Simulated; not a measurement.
An input for the program (BaZrO3 (Pm-3m)):

```yaml
crystal:
  lattice:
    - [4.19134, 0.0, 0.0]
    - [0.0, 4.19134, 0.0]
    - [0.0, 0.0, 4.19134]
  atoms:
    - { symbol: Ba, position: [0.0, 0.0, 0.0] }
    - { symbol: Zr, position: [0.5, 0.5, 0.5] }
    - { symbol: O, position: [0.0, 0.5, 0.5] }
    - { symbol: O, position: [0.5, 0.0, 0.5] }
    - { symbol: O, position: [0.5, 0.5, 0.0] }
kpoints:
  mp_grid: { grid: [4, 4, 4] }
  band_path:
    path: [[0.0, 0.0, 0.0], [0.0, 0.5, 0.0], [0.5, 0.5, 0.0], [0.5, 0.5, 0.5]]
    npoints: 1
hamiltonian:
  xc: hse06
scf:
  occupations: { method: fixed }
  n_extra_bands: 5
output:
  forces: true
  stress: true
  eigenvalues: true
```

```sh
dft run input.yaml --threads 3 --pin off --max-ram 64512MiB --backend cuda --events-out ev --progress --plain --runs-dir out --devices 1 --max-vram 24GiB  # rebuilt from the run's record
```

**Question.** How long will it take on 1 × NVIDIA H100 80GB HBM3 (shared by 3 runs) with 3 threads of AMD EPYC 7R13 (Zen 3), shared host, and how much memory?

It took 19 s; on shared hardware allow 9.7 s to 39 s. Peak host memory was 2.0 GiB. The sizes that set the cost: 1419 plane waves a state, 10 irreducible k points and 12 SCF cycles.

Exact exchange couples every pair of k points and filled bands, so it costs far more than a semilocal run.

[Paths, hosts, dates, memory and timing lines, banners, echoed tables and standing remarks are left out of the program output.]

[Logs are printed without paths, hosts, clocks, repeated set-up lines and the standing remarks that a program may print on its own settings, such as how far it seeks lower states.]

[Runs of the session that timed out or met a known fault of the program may be left out.]

[Cells called generated may have been cut or substituted from an entry of the Crystallography Open Database or the Materials Project.]

[Hosts, paths, dates, database ids (printed as entryN), source tags and the programs' standing remarks are cut or masked in the printed files.]
